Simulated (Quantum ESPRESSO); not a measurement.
# EuAl4 with and without spin polarisation

Aim: the moments that EuAl4 holds when they start parallel.

Calculated with Quantum ESPRESSO 7.5; PBE with U = 4.8 eV on Eu f (atomic projectors); plane waves with SSSP 1.3 efficiency PBE potentials, no spin-orbit coupling.

Report form: the programs' logs are mostly left out.

**1. Starting point**

It takes space group I4/mmm (No. 139, tetragonal). The conventional cell has a = 4.336 Å, b = 4.336 Å, c = 11.192 Å, α = 90.00°, β = 90.00°, γ = 90.00°. Eu has 16 Al at 3.32 to 3.54 Å nearest. Nearest to Al lie 8 Al at 2.65 to 3.07 Å and 4 Eu at 3.54 Å. Nearest to Al lie 5 Al at 2.56 to 2.65 Å and 4 Eu at 3.32 Å. Farther neighbours are not listed.

The cell comes from Materials Project 2023-11-01, a database of computed structures, and need not be the stable phase.

**2. Run 1, typed as ferro +**

The signs are those of the starting moments on the seeded atoms, the atoms that are given a moment.

pw.in reads:

```
&CONTROL
  calculation = 'scf'
  prefix = 'pwscf'
  outdir = './tmp'
  pseudo_dir = './pseudo'
  disk_io = 'nowf'
/
&SYSTEM
  ibrav = 0
  celldm(1) = 8
  nat = 5
  ntyp = 2
  ecutwfc = 50
  ecutrho = 400
  nbnd = 26
  occupations = 'smearing'
  smearing = 'fd'
  degauss = 0.00367493
  nspin = 2
  starting_magnetization(1) = 0.4118
  starting_magnetization(2) = 0
/
&ELECTRONS
  conv_thr = 1d-08
  electron_maxstep = 150
  mixing_beta = 0.3
/
ATOMIC_SPECIES
Eu    151.9640 Eu.paw.z_17.atompaw.wentzcovitch.v1.2.upf
Al     26.9815 Al.pbe-n-kjpaw_psl.1.0.0.UPF
CELL_PARAMETERS alat
  -0.5121006737754    0.5121006737754    1.3218541550691
   0.5121006737754   -0.5121006737754    1.3218541550691
   0.5121006737754    0.5121006737754   -1.3218541550691
ATOMIC_POSITIONS crystal
Eu      0.0000000000    0.0000000000    0.0000000000
Al      0.7500000000    0.2500000000    0.5000000000
Al      0.2500000000    0.7500000000    0.5000000000
Al      0.6142181400    0.6142181400    0.0000000000
Al      0.3857818600    0.3857818600    0.0000000000
K_POINTS automatic
10 10 10 0 0 0
HUBBARD {atomic}
U Eu-4f 4.8000
```

Started as:

```
$ OMP_NUM_THREADS=1 mpirun -n 4 pw.x -nk 4 -in pw.in > pw.out
```

Elapsed: 6.5 min, on 4 MPI ranks of Arm Neoverse V1, shared host; peak memory 1.8 GiB.

Spin moment in the atom's sphere by atom:

| atom | spin moment in the atom's sphere (μB) |
| --- | --- |
| Eu1 | 6.89 |
| Al2 | -0.02 |
| Al3 | -0.02 |
| Al4 | -0.01 |
| Al5 | -0.01 |

This step gave:

| Property | Result |
| --- | --- |
| smearing term TS | 0.01333 eV |
| magnetization | 7.038 μB |
| absolute magnetization | 7.261 μB |
| final state | ferromagnetic |

**3. Run 2, typed as no spin polarisation**

pw.in: that of step 2 with these lines changed.

```diff
@@ -14,3 +14,3 @@
   ecutrho = 400
-  nbnd = 26
+  nbnd = 23
   occupations = 'smearing'
@@ -18,5 +18,2 @@
   degauss = 0.00367493
-  nspin = 2
-  starting_magnetization(1) = 0.4118
-  starting_magnetization(2) = 0
 /
```

Wall time 8.6 min (4 MPI ranks); peak memory 1.5 GiB; 34 min of CPU time.

Numbers from this step:

```
smearing term TS : 0.08587 eV
final state      : non-magnetic (no spin polarisation)
```

**4. Ranking**

An order is kept where moments of 0.15 μB or more survive with the typed signs; meshes match where a doubled cell samples the same k points as the first cell.

Orders:

| start | final state | typed order kept | energy over the lowest (meV a seeded atom) | largest site moment (μB) | net moment (μB a cell of the first run) | mesh matched | CPU time (s) |
| --- | --- | --- | --- | --- | --- | --- | --- |
| ferro + | ferromagnetic | yes | 0 | 6.895 | 7.038 | yes | 1550 |
| no spin polarisation | non-magnetic | - | 10345 | 0 | 0 | yes | 2061 |

**5. The lowest state again, with its states saved**

pw.in: that of step 3 with these lines changed.

```diff
@@ -5,3 +5,3 @@
   pseudo_dir = './pseudo'
-  disk_io = 'nowf'
+  disk_io = 'low'
 /
@@ -14,3 +14,3 @@
   ecutrho = 400
-  nbnd = 23
+  nbnd = 30
   occupations = 'smearing'
@@ -18,2 +18,5 @@
   degauss = 0.00367493
+  nspin = 2
+  starting_magnetization(1) = 0.4118
+  starting_magnetization(2) = 0
 /
```

The job ended after 6.9 min (4 MPI ranks; peak memory 1.9 GiB; 28 min of CPU time).

Numbers from this step:

```
smearing term TS       : 0.01334 eV
magnetization          : 7.037 μB
absolute magnetization : 7.26 μB
final state            : ferromagnetic
largest moment         : 6.895 μB
```

**6. Another way to count moments**

projwfc.x projects the saved states on orthogonalised atomic orbitals of the pseudopotential files.

The job ended after 7.7 s (4 MPI ranks; peak memory 0.78 GiB; 32 s of CPU time).

| atom | moment in the sphere (μB) | Löwdin moment (μB) | Löwdin charge (e) |
| --- | --- | --- | --- |
| Eu1 | 6.895 | 7.110 | 16.631 |
| Al2 | -0.018 | -0.030 | 2.977 |
| Al3 | -0.018 | -0.030 | 2.977 |
| Al4 | -0.012 | -0.016 | 3.143 |
| Al5 | -0.012 | -0.016 | 3.143 |

**7. Occupations of the corrected shells in the lowest state**

Occupations of the Hubbard shells:

| block | type | shell | spin | electrons | occupation numbers |
| --- | --- | --- | --- | --- | --- |
| 1 | Eu | 4f | up | 6.882 | 0.973 0.983 0.983 0.984 0.984 0.986 0.988 |
| 1 | Eu | 4f | down | 0.011 | 0.001 0.001 0.001 0.002 0.002 0.002 0.002 |

**8. What came out**

```
state found                              : ferromagnetic (from ferro +)
largest site moment                      : 6.89 μB
state without moments (under the same U) : 10345 meV a seeded atom higher
```

Under a U the spinless run pays the Hubbard penalty of a partly filled shell, so its energy overstates what forming the moments gains. The largest moment reads 6.89 μB in the sphere and 7.11 μB by Löwdin projection; a site moment hangs on how space is shared out. No opposed start was run, so this says nothing of the order that the crystal takes. The 4f shell is half filled, so the spin-only picture is fair.

[Logs and program files are shortened in this print: banners, set-up blocks, solver, clock and traceback lines can be left out without a mark of their own.]

[Logs are printed without paths, hosts, clocks, repeated set-up lines and the standing remarks that a program may print on its own settings, such as how far it seeks lower states.]

[Hosts, paths, dates, database ids (printed as entryN), source tags and the programs' standing remarks are cut or masked in the printed files.]

[Where a cell is said to come from a database of computed structures, the database is the Materials Project.]
